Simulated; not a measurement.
# H_O in Ga2O3 (R-3c), charge 0, part 2 of 2

How does the lattice of Ga2O3 (R-3c) respond to H_O at charge 0, and which states lie at the filling edge? The model is a cell of 80 host atoms with 1 O taken out and 1 H put in.

Plane-wave PAW DFT, PBEsol; relaxation and single points of a defect supercell.

So far: Set-up; Geometry, PBEsol.

### Step 3. Levels and charges at this geometry

Level of this step: plane-wave PAW DFT, PBEsol; single point of a neutral defect supercell on the structure relaxed with PBEsol; PAW set soft_1.

Defect states can disperse in a cell of this size, so the energy is taken again at a 2×2×2 shifted mesh, on the relaxed structure. This run also reports how far each state near the gap is spread, and the spin density at the nuclei.

The sampling is now a 2×2×2 shifted mesh.

Input file q0_M1.point/input.yaml:

```yaml
crystal:
  checkpoint: "../q0_M1.relax.run"
  host: checkpoint
basis:
  ecutwfc: 420
  xc_grid: 2
hamiltonian:
  xc: pbesol
  pseudopotentials: { kind: paw, paw: { folder: soft_1 }, xc_functional: pbe }
kpoints:
  mp_grid: { grid: [2, 2, 2], shift: [0.5, 0.5, 0.5] }
magnetization:
  spin_polarized: true
  initial_magnetization: 1
  spin_locking: { lock_magnetization: hard }
scf:
  occupations: { method: fermi_dirac, width: 0.01 }
  max_iter: 100
output:
  forces: true
  eigenvalues: true
  charged_corrections:
    epsilon: [4.48, 4.48, 4.34]
    static_epsilon: [13.08, 13.08, 18.82]
    defect_position: [0.625, 0.276392, 0.473608]
  eigenstates: { localisation: true }
  populations: true
  efg: {}
checkpoint:
  read: "../q0_M1.relax.run"
  write: "../q0_M1.point.run"
  compress: false
  write_wavefunctions: false
  write_every: 100000
```

Started as:

```console
> dft run input.yaml --threads 4 --pin off --max-ram 15073MiB --backend cpu --events-out ev --progress --plain --runs-dir out
```

Numbers of over 12 decimals in the logs are rounded to 6 here.

The program printed:

```text
[...]
crystal.checkpoint: the structure is that of <dir>, a `relax` run, at its step 6: its result, under pbesol at a charge of 0 e; 80 atoms read, 0 with a starting moment; crystal.structure_sha256 for this input is
[...]
Crystal: 80 atoms, lattice volume = 776.784 Å³
Basis set: ecut = 420 eV, 15215 PW (Γ), exchange–correlation on 144×144×144 points (8 copies of the dense FFT grid, shifted against one another)
Bands: 430, of which v1, the nominal top of the filled ones, is band 350 counted from 1 (349 counted from 0)
Symmetry: 1 space group operations
[...]
k-points: 4 of 8 (time reversal used)
[...]
Stability of the state it starts from, as read at its close in the collinear treatment: not read negative (Ritz values of 1 − χ₀K, real part plus size of imaginary part, from 0.99 to 1.3, by its mixing steps under no symmetry); [...]
Starting moments: Σ|m| = 1 μB on 80 of 80 sites; this step starts from the density that it was given
[...]
iter 1 solved again at ethr=8.21e-6 eV; its pass at ethr=3.10e-3 eV (dr2=5.74e-2 eV) is discarded
[...]
SCF iter   8: F=-146186.314603 eV  HF=-146186.314603 eV  |F-HF|=1.43e-8  |Δ(HF+E_count)|=   1.03e-8  Δρ=1.34e-6 (↑1.25e-6 ↓1.34e-6)  dr2=3.87e-8  dr2_m=4.71e-10  M=1.000 μB ∫|m|=1.113 μB  ethr=1.43e-11  ⟨swp⟩=4.8  Hψ=14077  notcnv=0
SCF 1 converged in 8 iterations: F = -146186.314603 eV  dr2 = 3.87e-8
[...]
SCF converged after 8 iterations
[...]
Magnetization: 1.0000 μB (350.0000 up, 349.0000 down)
Absolute magnetization: 1.0131 μB (∫|ρ↑−ρ↓|, with the PAW one-centre terms)
[...]
Per-site moments (μB) at R_I (Å): [(0.011447, 0.762519), (0.00421528, 0.790989), (0.00495361, 0.793912), [... 77 left out ...]
Free energy (F): -146186.314603 eV
[...]
Internal energy: -146186.314603 eV  (E = F + TS)
E sigma→0 (E₀):  -146186.314603 eV
Fermi energy:    12.530969 (↑ 13.166824, ↓ 10.500145) eV
[...]
--- Forces (eV/Å), atoms counted from 1 ---
  atom   1  Ga     0.18852434    -0.04395067     0.17732153
  atom   2  Ga     0.01224099    -0.02992985     0.07960295
  [... 12 atoms left out ...]
  atom  15  O     -0.03978833    -0.08012303    -0.17672315
  [... 3 atoms left out ...]
  atom  19  O     -0.00020422    -0.06999072     0.01327259
  [... 22 atoms left out ...]
  atom  42  Ga    -0.05628728    -0.18685710    -0.17750073
  [... 5 atoms left out ...]
  atom  48  H     -0.00009917    -0.00019881    -0.00100943
  [... 4 atoms left out ...]
  atom  53  Ga    -0.09216744     0.08050887     0.15061607
  atom  54  Ga    -0.02369725     0.12119904    -0.14570307
  atom  55  O      0.08916697    -0.00547806     0.17813840
  [... 1 atom left out ...]
  atom  57  O     -0.06696054    -0.04341129     0.09949775
  [... 22 atoms left out ...]
  atom  80  O      0.06297544    -0.03543142    -0.01539773
  max |Σ_I F_I| component: 4.41e-5 eV/Å
--- PAW observables at the nuclei: V_zz in 10²¹ V/m², potentials from the cell's mean, atoms counted from 1 ---
  atom   1  Ga V_zz =    +3.613947   η = 0.6922   by run symmetry: allowed
            electrostatic potential = -4134.528911 V   contact ρ = 191127.736004 e/Å³   contact ρ_s (e/Å³): all electrons +3.643578, valence +3.598496
  [... 26 lines on atoms farther from the defect left out ...]
  atom  15  O  V_zz =    -5.973256   η = 0.6249   by run symmetry: allowed
[...]
atom  19  O  V_zz =    -5.058406   η = 0.2715   by run symmetry: allowed
[...]
atom  42  Ga V_zz =    +3.618319   η = 0.6904   by run symmetry: allowed
[...]
atom  48  H  V_zz =    +0.539279   η = 0.5026   by run symmetry: allowed
[...]
atom  53  Ga V_zz =    +5.815140   η = 0.1555   by run symmetry: allowed
[...]
atom  54  Ga V_zz =    +5.803770   η = 0.1579   by run symmetry: allowed
[...]
atom  55  O  V_zz =    -5.975346   η = 0.6246   by run symmetry: allowed
[...]
atom  57  O  V_zz =    -5.277410   η = 0.7681   by run symmetry: allowed
[...]
atom  80  O  V_zz =    -5.059590   η = 0.2702   by run symmetry: allowed
[...]
--- Band table (eV; the first three rows and the last of 8) ---
[...]
[... further k-points left out ...]
--- Löwdin populations: 80 sites ---
  site symbol       q [e]    m [muB]
     0     Ga     12.0912     0.0499
     1     Ga     11.9877     0.0142
  [... 12 atoms left out ...]
    14      O      6.6392     0.0145
  [... 3 atoms left out ...]
    18      O      6.6382     0.0115
  [... 22 atoms left out ...]
    41     Ga     12.0912     0.0499
  [... 5 atoms left out ...]
    47      H      1.1387     0.0034
  [... 4 atoms left out ...]
    52     Ga     12.0045     0.0224
    53     Ga     12.0046     0.0224
    54      O      6.6393     0.0145
  [... 1 atom left out ...]
    56      O      6.6465     0.0101
  [... 22 atoms left out ...]
    79      O      6.6382     0.0115
  spilling = 0.002453 (of n_electrons = 699.000000)
```

Run time: 5.6 min. Hardware: 4 threads of Arm Neoverse V1, shared host; peak memory 6.3 GiB; 20 min of CPU time.

The column dr2 measures how far the density is from self-consistency, as an energy; F and HF (Harris–Foulkes) agree once it is small.

Under PBEsol at a 2×2×2 shifted mesh the largest force component on this structure is 0.19 eV/Å, so it isn't at rest in these settings.

States next to the filling edge at the first k-point, on the run's own zero (eigenstates.tsv). The participation number counts the atoms that a state is spread over, of 80; bands count from 0.

| spin | band | energy (eV) | occupation | participation | largest share on | share |
| --- | --- | --- | --- | --- | --- | --- |
| down | 343 | 8.653 | 1.00 | 36.4 | O67 | 0.06 |
| down | 344 | 8.662 | 1.00 | 42.8 | O6 | 0.04 |
| down | 345 | 8.681 | 1.00 | 35.9 | O17 | 0.06 |
| down | 346 | 8.688 | 1.00 | 43.2 | O50 | 0.04 |
| down | 347 | 8.703 | 1.00 | 31.4 | O29 | 0.07 |
| down | 348 | 8.790 | 1.00 | 27.7 | H48 | 0.13 |
| down | 349 | 12.135 | 0.00 | 78.3 | H48 | 0.02 |
| down | 350 | 13.554 | 0.00 | 21.8 | H48 | 0.11 |
| down | 351 | 13.962 | 0.00 | 45.7 | H48 | 0.07 |
| down | 352 | 14.273 | 0.00 | 22.5 | H48 | 0.10 |
| down | 353 | 14.783 | 0.00 | 36.8 | Ga53 | 0.08 |
| up | 344 | 8.647 | 1.00 | 44.0 | O67 | 0.04 |
| up | 345 | 8.665 | 1.00 | 35.5 | O17 | 0.07 |
| up | 346 | 8.673 | 1.00 | 43.2 | O50 | 0.04 |
| up | 347 | 8.688 | 1.00 | 31.3 | O29 | 0.07 |
| up | 348 | 8.767 | 1.00 | 30.1 | H48 | 0.11 |
| up | 349 | 12.107 | 1.00 | 78.3 | H48 | 0.02 |
| up | 350 | 13.483 | 0.00 | 18.9 | H48 | 0.12 |
| up | 351 | 13.914 | 0.00 | 52.0 | H48 | 0.06 |
| up | 352 | 14.226 | 0.00 | 22.4 | H48 | 0.10 |
| up | 353 | 14.751 | 0.00 | 35.8 | Ga53 | 0.08 |
| up | 354 | 14.945 | 0.00 | 65.3 | Ga2 | 0.03 |

Löwdin populations of the atoms near the centre, and their excess over far atoms of the same element, which can also hold differences between inequivalent host sites (the log counts sites from 0):

| atom | distance from the centre (Å) | electrons | excess |
| --- | --- | --- | --- |
| H48 | 0.28 | 1.139 | - |
| Ga1 | 1.98 | 12.091 | 0.104 |
| Ga42 | 1.98 | 12.091 | 0.104 |
| Ga54 | 2.21 | 12.005 | 0.017 |
| Ga53 | 2.22 | 12.005 | 0.017 |
| O19 | 2.55 | 6.638 | -0.007 |
| O80 | 2.55 | 6.638 | -0.007 |
| O55 | 2.68 | 6.639 | -0.006 |

The atoms' spheres hold 0.55 of the 1 μB, none over 0.02 μB.

Contact couplings A = (2/3) μ0 ge μB gN μN ρs / (2S h), for each element's most abundant magnetic isotope:

| atom | isotope | distance from the centre (Å) | contact spin density (e/Å³) | A (MHz) |
| --- | --- | --- | --- | --- |
| Ga1 | 69Ga | 1.98 | 3.64 | 580.9 |
| Ga42 | 69Ga | 1.98 | 3.64 | 580.3 |
| Ga72 | 69Ga | 4.36 | 2.08 | 331.7 |
| Ga31 | 69Ga | 4.36 | 2.08 | 331.4 |
| Ga14 | 69Ga | 4.47 | 2.01 | 320.1 |
| Ga13 | 69Ga | 4.47 | 2.01 | 319.9 |
| Ga53 | 69Ga | 2.22 | 1.80 | 286.5 |
| Ga54 | 69Ga | 2.21 | 1.79 | 286.1 |
| Ga3 | 69Ga | 4.67 | 1.61 | 255.9 |
| Ga34 | 69Ga | 4.66 | 1.60 | 255.7 |

### Step 4. What came out

| Item | Value |
| --- | --- |
| charge | 0 |
| total moment | 1.00 μB, locked in the input |
| energy gained in the first finished relaxation of this state as set up | 2.16 eV, from the randomly displaced start |
| largest displacement from the ideal sites | 0.28 Å |
| neighbours of H48 | Ga 1.85, Ga 1.85, Ga 2.43, Ga 2.43, O 2.68, O 2.68 Å |
| move of H48 off its site | 0.28 Å |
| states at the filling edge | highest filled above lowest empty |

**Reading.** At charge 0 the cell relaxes by 2.16 eV from its start (a figure that depends in part on that start) in its first finished relaxation; after the last one (PBEsol) atoms stand up to 0.28 Å from the ideal sites. The energy fell by 2.157 eV from the randomly displaced start; against the sites as typed, H48 ends farthest off, by 0.28 Å, once the mean shift is taken out. Under PBEsol at a 2×2×2 shifted mesh, the highest filled level lies above the lowest empty one, over k-points or spin channels, under a smearing of 0.01 eV. Under PBEsol the spin or a carrier reads as spread out; as far as it is, those hyperfine couplings shrink as the cell grows and aren't those of a centre alone. What this leaves open: PBEsol makes the gap too small and tends to spread out bound carriers; force components of up to 0.19 eV/Å remain in a run at the final settings.

[Logs are printed without paths, hosts, clocks, repeated set-up lines and the standing remarks that a program may print on its own settings, such as how far it seeks lower states.]

[Hosts, paths, dates, database ids (printed as entryN), source tags and the programs' standing remarks are cut or masked in the printed files.]

[A defect's name tells the site on which it was built; relaxed atoms can leave that site.]

[For some hosts the program warned that the k-mesh of the response run may be too coarse for force constants and the static dielectric constant; such warnings are not shown here.]
